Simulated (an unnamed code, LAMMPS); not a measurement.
# Molecular dynamics of Li+ PF6- in ethyl methyl carbonate at 330 K (188 atoms)

Wanted: a short trajectory of Li+ PF6- in ethyl methyl carbonate at 330 K (188 atoms) with its pair distributions.

Method: Kohn-Sham DFT, PBEsol, PAW (set soft_2), plane waves, in the unnamed code.

## 1. Starting point

The cell holds 188 atoms: 48 C, 36 O, 96 H, 1 P, 6 F and 1 Li. Its edges and angles: a = 12.947 Å, b = 12.947 Å, c = 12.947 Å, α = 90.0°, β = 90.0°, γ = 90.0°. 12 ethyl methyl carbonate, 1 Li+, 1 PF6- placed at random, at 1.07 g/cm³; overlaps pushed apart, then 10 ps at 550 K with stiff harmonic cages for PF6 and BF4 with UFF radii; Joung-Cheatham ions (J. Phys. Chem. B 112, 9020 (2008)); MMFF94 bonds, angles, torsions, charges and radii (Halgren, J. Comput. Chem. 17, 490 (1996)) in harmonic and 12-6 forms; charges of ions scaled by 0.8. Snapshot after 30 ps at 330 K and fixed volume.

Limits known from the start: The network of contacts between molecules at the start is that of the classical potential that made the cell. The functional has no dispersion term, which matters for the binding between molecules or layers. The density was typed from a rule of thumb and may lie off the real one at this temperature. The Brillouin zone is sampled at Γ only, in a cell whose shortest periodic width is 13 Å.

## 2. Making the structure

A classical potential makes the cell.

This step: classical MD, stiff harmonic cages for PF6 and BF4 with UFF radii; Joung-Cheatham ions (J. Phys. Chem. B 112, 9020 (2008)); MMFF94 bonds, angles, torsions, charges and radii (Halgren, J. Comput. Chem. 17, 490 (1996)) in harmonic and 12-6 forms; charges of ions scaled by 0.8 (LAMMPS 22 Jul 2025 - Update 4).

File in.lmp:

```
# Li+ PF6- in ethyl methyl carbonate
units real
atom_style full
boundary p p p
bond_style harmonic
angle_style harmonic
dihedral_style opls
improper_style harmonic
special_bonds lj 0 0 0.5 coul 0 0 0.75
read_data data.lmp
neigh_modify delay 0 every 1 check yes one 4000
comm_modify cutoff 12.0
timestep 0.5
thermo_style custom step time temp pe press density
thermo_modify norm yes
# push overlapping molecules apart
pair_style soft 2.6
pair_coeff * * 0.0
variable a equal ramp(1,60)
fix ad all adapt 1 pair soft a * * v_a
velocity all create 550 38337 mom yes dist gaussian
fix lim all nve/limit 0.03
fix lan all langevin 550 550 50 38338 zero yes
thermo 1000
run 3000 post no
unfix ad
pair_style lj/cut/coul/long 9.0
pair_modify mix arithmetic tail yes
pair_coeff 1 1 0.0678 3.3680   # C
pair_coeff 2 2 0.0763 3.0430   # O
pair_coeff 3 3 0.0678 3.4070   # C
pair_coeff 4 4 0.0763 2.9870   # O
pair_coeff 5 5 0.0216 2.5400   # H
pair_coeff 6 6 0.3050 3.6946   # P
# [... 20 lines left out ...]
compute msd all msd com yes
thermo 7500
fix md all nvt temp 330 330 100
run 30000 post no
print "== T330: mean square displacement over the hold $(c_msd[4]:%.2f) A^2"
unfix md
uncompute msd
write_dump all custom T330.dump id type xs ys zs modify sort id
```

Run with:

```console
> lmp -in in.lmp -log none -nocite
```

Numbers of over 12 decimals in the logs are rounded to 6 here.

The log of the run:

```text
LAMMPS (22 Jul 2025 - Update 4)
Reading data file ...
  orthogonal box = (0 0 0) to (12.94736 12.94736 12.94736)
  188 atoms
  orthogonal box = (0 0 0) to (12.94736 12.94736 12.94736)
  186 bonds
  276 angles
  228 dihedrals
  12 impropers
WARNING: Bond/angle/dihedral extent > half of periodic box length
   Step          Time           Temp          PotEng         Press         Density
         0   0              550            0.28206056     3464.9527      1.0719991
      1000   500            534.0238       1.6520409      17920.685      1.0719991
      2000   1000           543.27916      1.5324414      13339.062      1.0719991
      3000   1500           518.18101      1.6362796      13863.908      1.0719991
WARNING: Bond/angle/dihedral extent > half of periodic box length
PPPM initialization ...
  G vector (1/distance) = 0.29994157
  grid = 8 8 8
[... 31 lines left out ...]
WARNING: Bond/angle/dihedral extent > half of periodic box length
   Step          Time           Temp          PotEng         Press         Density
[... 4 lines left out ...]
WARNING: Bond/angle/dihedral extent > half of periodic box length
WARNING: Bond/angle/dihedral extent > half of periodic box length
   Step          Time           Temp          PotEng         Press         Density
[... 2 lines left out ...]
     30000   29000          305.52123     -2.8325506      1548.3502      1.0719991
     37500   36500          341.87965     -2.7576614      2074.8998      1.0719991
     45000   44000          319.79231     -2.723501       10002.547      1.0719991
     47000   46000          333.96757     -2.8652126      1853.1188      1.0719991
WARNING: Bond/angle/dihedral extent > half of periodic box length
== T330: mean square displacement over the hold 44.30 A^2
```

The input also reads data.lmp (atoms, bonds and types; not printed here).

## 3. Single point at the start

The forces at the start show how far the geometry lies from a minimum of this functional.

File input.yaml:

```yaml
crystal:
  lattice:
    - [12.94736, 0.0, 0.0]
    - [0.0, 12.94736, 0.0]
    - [0.0, 0.0, 12.94736]
  atoms:
    - { symbol: C, position: [0.27498, 0.55725, 0.37908] }
    - { symbol: C, position: [0.30605, 0.47439, 0.45747] }
    - { symbol: O, position: [0.23012, 0.47479, 0.53838] }
    - { symbol: C, position: [0.25361, 0.39852, 0.60454] }
    - { symbol: O, position: [0.3321, 0.34165, 0.59884] }
    - { symbol: O, position: [0.16784, 0.39047, 0.6653] }
    - { symbol: C, position: [0.15964, 0.30243, 0.72883] }
    - { symbol: H, position: [0.33626, 0.54634, 0.32303] }
    - { symbol: H, position: [0.27304, 0.63144, 0.41605] }
    - { symbol: H, position: [0.20249, 0.53963, 0.34163] }
    - { symbol: H, position: [0.38311, 0.49922, 0.48593] }
    - { symbol: H, position: [0.31089, 0.3963, 0.42558] }
    - { symbol: H, position: [0.2224, 0.30765, 0.78427] }
    - { symbol: H, position: [0.08538, 0.31958, 0.77024] }
    - { symbol: H, position: [0.15529, 0.23075, 0.6838] }
    - { symbol: C, position: [0.77102, 0.58385, 0.77198] }
    - { symbol: C, position: [0.75888, 0.47593, 0.73166] }
    - { symbol: O, position: [0.8105, 0.40787, 0.79775] }
    - { symbol: C, position: [0.74919, 0.38337, 0.87812] }
    - { symbol: O, position: [0.66156, 0.41414, 0.89244] }
    - { symbol: O, position: [0.80226, 0.31814, 0.94076] }
    - { symbol: C, position: [0.74883, 0.28931, 0.03241] }
    - { symbol: H, position: [0.74827, 0.64511, 0.71775] }
    - { symbol: H, position: [0.85353, 0.59359, 0.79404] }
    - { symbol: H, position: [0.72569, 0.59416, 0.84107] }
    - { symbol: H, position: [0.79975, 0.47794, 0.65929] }
    - { symbol: H, position: [0.67635, 0.44762, 0.71281] }
    - { symbol: H, position: [0.71813, 0.35863, 0.07283] }
    - { symbol: H, position: [0.6847, 0.23411, 0.01964] }
    - { symbol: H, position: [0.80367, 0.26328, 0.09194] }
    - { symbol: C, position: [0.66741, 0.94471, 0.68651] }
    - { symbol: C, position: [0.64259, 0.05972, 0.65905] }
    [... 150 atom lines left out ...]
    - { symbol: F, position: [0.54371, 0.34597, 0.44089] }
    - { symbol: F, position: [0.59333, 0.47653, 0.53514] }
    - { symbol: F, position: [0.68072, 0.32416, 0.53833] }
    - { symbol: F, position: [0.75556, 0.47522, 0.48569] }
    - { symbol: F, position: [0.70116, 0.34054, 0.36275] }
    - { symbol: Li, position: [0.45956, 0.26406, 0.55224] }
kpoints:
  mp_grid: { grid: [1, 1, 1] }
hamiltonian:
  xc: pbesol
scf:
  occupations: { method: gaussian, width: 0.05 }
output:
  forces: true
```

Run with:

```console
> dft run input.yaml --threads 4 --pin off --max-ram 8192MiB --backend cpu --events-out ev --progress --plain --runs-dir out
```

The log of the run:

```text
Engine: dft, aarch64-unknown-linux-gnu
Pseudopotentials: kind: paw
Pseudopotential: C, paw, valence charge 4, recommended cutoff 420 eV (normal), C.paw
Pseudopotential: O, paw, valence charge 6, recommended cutoff 420 eV (normal), O.paw
Pseudopotential: H, paw, valence charge 1, recommended cutoff 420 eV (normal), H.paw
Pseudopotential: P, paw, valence charge 5, recommended cutoff 420 eV (normal), P.paw
Pseudopotential: F, paw, valence charge 7, recommended cutoff 420 eV (normal), F.paw
Pseudopotential: Li, paw, valence charge 3, recommended cutoff 420 eV (normal), Li.paw
[... 3 lines on functional and potentials left out ...]
Crystal: 188 atoms, lattice volume = 2170.419 Å³
Basis set: ecut = 420 eV, 42499 PW (Γ), exchange–correlation on 180×180×180 points (8 copies of the dense FFT grid, shifted against one another)
Bands: 465, of which v1, the nominal top of the filled ones, is band 277 counted from 1 (276 counted from 0)
Symmetry: 1 space group operations
Space group: P1 (ITA 1), of the structure as read, at distance tolerance 1.3e-4 Å
k-points: 1
[... 17 lines on functional and potentials left out ...]
Initial density: superposition of atomic densities (neutral atoms: chi_scale 0, normalization atom), corrected by the library's trained network
Initial wavefunctions: pseudopotential atomic-orbital guess
Functional: x = pbesol(κ = 0.804, μ = 0.123457), c = pbesol(β = 0.046)
SCF iter   1: F=—  HF=-39274.864995 eV  |F-HF|=—  |Δ(HF+E_count)|=         —  Δρ=7.66e-3  dr2=9.90e-1  ethr=1.77e-3  ⟨swp⟩=6.0  Hψ=2164  notcnv=0  defer=147
preconditioner: auto → Resta (q_TF=auto, 2.173 Å⁻¹)  ε∞=2.3  [insulator: Δε(μ)=4.969 eV  Ē_g=15.880 eV  σ=0.050 eV  W_gap=1.00  n_scr=388 (ndim 8)  ℏωp=18.2 eV  f_vac=0.308  D(μ)=0.00/eV (n_scr^D=0)  ε∞_Penn≈2.3]
SCF iter   2: F=—  HF=-39274.665295 eV  |F-HF|=—  |Δ(HF+E_count)|=   2.00e-1  Δρ=2.72e-3  dr2=1.56e-1  ethr=1.79e-4  ⟨swp⟩=3.0  Hψ=802  notcnv=0  defer=183
SCF iter   3: F=—  HF=-39274.664467 eV  |F-HF|=—  |Δ(HF+E_count)|=   8.28e-4  Δρ=1.31e-3  dr2=4.17e-2  ethr=2.82e-5  ⟨swp⟩=3.0  Hψ=565  notcnv=0  defer=39
automatic band count: iteration 3 solves 321 bands in place of 465: the levels show a gap, and the empty bands left out lie too high to hold charge; the band table lists the bands solved (type scf.n_extra_bands for more)
SCF iter   4: F=—  HF=-39274.671576 eV  |F-HF|=—  |Δ(HF+E_count)|=   7.11e-3  Δρ=4.79e-4  dr2=5.77e-3  ethr=7.52e-6  ⟨swp⟩=2.0  Hψ=529  notcnv=0  defer=39
SCF iter   5: F=—  HF=-39274.672287 eV  |F-HF|=—  |Δ(HF+E_count)|=   7.11e-4  Δρ=2.95e-4  dr2=1.82e-3  ethr=1.04e-6  ⟨swp⟩=3.0  Hψ=584  notcnv=0  defer=39
SCF iter   6: F=—  HF=-39274.672340 eV  |F-HF|=—  |Δ(HF+E_count)|=   5.31e-5  Δρ=9.02e-5  dr2=2.05e-4  ethr=3.28e-7  ⟨swp⟩=3.0  Hψ=552  notcnv=0  defer=39
SCF iter   7: F=—  HF=-39274.672384 eV  |F-HF|=—  |Δ(HF+E_count)|=   4.37e-5  Δρ=3.53e-5  dr2=2.53e-5  ethr=3.69e-8  ⟨swp⟩=5.0  Hψ=974  notcnv=0  defer=38
SCF iter   8: F=—  HF=-39274.672714 eV  |F-HF|=—  |Δ(HF+E_count)|=   3.30e-4  Δρ=1.46e-5  dr2=4.20e-6  ethr=4.56e-9  ⟨swp⟩=2.0  Hψ=559  notcnv=0  defer=38
SCF iter   9: F=—  HF=-39274.672716 eV  |F-HF|=—  |Δ(HF+E_count)|=   1.82e-6  Δρ=6.73e-6  dr2=9.04e-7  ethr=7.58e-10  ⟨swp⟩=3.0  Hψ=559  notcnv=0  defer=38
SCF iter  10: F=—  HF=-39274.672716 eV  |F-HF|=—  |Δ(HF+E_count)|=   1.81e-7  Δρ=2.49e-6  dr2=1.36e-7  ethr=1.63e-10  ⟨swp⟩=3.0  Hψ=586  notcnv=0  defer=38
SCF iter  11: F=-39274.672716 eV  HF=-39274.672716 eV  |F-HF|=3.91e-9  |Δ(HF+E_count)|=   5.24e-8  Δρ=1.06e-6  dr2=2.45e-8  ethr=1.81e-11  ⟨swp⟩=5.0  Hψ=1091  notcnv=0
SCF 1 converged in 11 iterations: F = -39274.672716 eV  dr2 = 2.45e-8
  greatest PAW one-centre occupation: 1.000 electrons in one spin orbital (limit 2), on the Li atom at site 187 (counted from 0), in its partial waves of l = 0
SCF converged after 11 iterations
Free energy (F): -39274.672716 eV
Harris-Foulkes:  -39274.672716 eV  (|F-HF|=3.91e-9)
Internal energy: -39274.672716 eV  (E = F + TS)
E sigma→0 (E₀):  -39274.672716 eV
Fermi energy:    0.589558 eV
--- Per-component energies (eV) ---
  E_band       = -5107.445803
  E_kinetic    = 13310.864736
  E_local      = -52354.721602  (includes V_loc(G=0)·N_el)
  E_nonlocal   = 3647.725178
  E_hartree    = 20165.377897
  E_xc         = -6257.650411
  E_vxc        = -7932.299722  (∫ρ·V_xc dr)
  E_paw        = -11863.613453  (= ΣΔE_a)
  E_vpaw       = -2109.743080  (= ΣTr[D̂ρ^β])
  E_aug_tail   = -0.028580  (compensation charges beyond the density's cutoff)
  E_ewald      = -5925.210422
  E_core_change = 2.583941  (= ΣΔE_core)
  E_smearing   = -0.000000  (= −TS)
  E_closure    = -0.000000  (closes the sum)
  Σ components = -39274.672716   (vs F -39274.672716, Δ=0.00e0)
--- Forces (eV/Å), atoms counted from 1 ---
  atom   1  C      0.44189756    -1.95243718     0.42562716
  atom   2  C     -0.09508934     1.83677256    -0.60010735
  atom   3  O      1.30240504    -0.77232694     0.34993074
  atom   4  C     -0.50748161    -1.09195581    -0.22006305
  atom   5  O     -2.36734338     1.45894600     0.89431927
  atom   6  O      1.67142054     0.36298990    -1.31935787
  atom   7  C     -0.82234266     0.70748967     0.64963555
  atom   8  H      0.34008614     0.71245566    -0.66867542
  atom   9  H      0.12607749     0.80787175     0.10086717
  atom  10  H     -0.63493845    -0.02593221    -0.18837769
  atom  11  H     -0.22683742    -0.47538010     0.25514808
  atom  12  H      0.07106442    -0.11399643    -0.20500900
  atom  13  H      0.36308399    -0.66203120     0.36327176
  atom  14  H      0.59808531    -0.63971132    -0.21697733
[...]
atom 187  F      0.98994287    -0.14316621     0.13808400
  atom 188  Li    -0.03023818     0.46908648     0.19935940
  max |Σ_I F_I| component: 7.60e-5 eV/Å
```

Run time: 23 s. Hardware: 4 threads of Arm Neoverse V2, shared host; peak memory 3 GiB.

Read from the output:

| Item | Value |
| --- | --- |
| free energy | -39274.6727 eV |
| free energy per atom | -208.9078 eV/atom |
| SCF cycles | 11 |
| r.m.s. force component | 0.8945 eV/Å |
| longest force | 4.56 eV/Å |
| Fermi energy | 0.5896 eV |

The r.m.s. force component of 0.89 eV/Å sets the starting point.

Neighbours are counted within 1.34 Å (H-C), 1.85 Å (C-C), 1.73 Å (C-O), 2.43 Å (O-Li), 2.46 Å (F-Li), 2.00 Å (F-P).

Length of the force by element and coordination:

```tsv
element	coordination	atoms	mean length of the force (eV/Å)	spread	least	most
C	all	48	1.87	0.942	0.487	4.56
C	3	12	1.75	0.912	0.690	3.80
C	4	36	1.91	0.948	0.487	4.56
F	all	6	1.38	0.398	0.973	2.17
F	1	5	1.36	0.435	0.973	2.17
F	2	1	1.44	0	1.44	1.44
H	all	96	0.820	0.438	0.148	2.58
Li	all	1	0.511	0	0.511	0.511
O	all	36	1.69	1.09	0.183	4.40
O	1	9	1.42	0.906	0.664	3.36
O	2	27	1.78	1.13	0.183	4.40
P	all	1	0.730	0	0.730	0.730
```

(Continued in part 2 of 3.)

[Logs are printed without paths, hosts, clocks, repeated set-up lines and the standing remarks that a program may print on its own settings, such as how far it seeks lower states.]

[Hosts, paths, dates, database ids (printed as entryN), source tags and the programs' standing remarks are cut or masked in the printed files.]

[The MMFF94 radii named for the starting cell were scaled by 0.96; in molecules described by MMFF94, hydrogen bound to N, O or S took a small fixed 12-6 site in their place.]
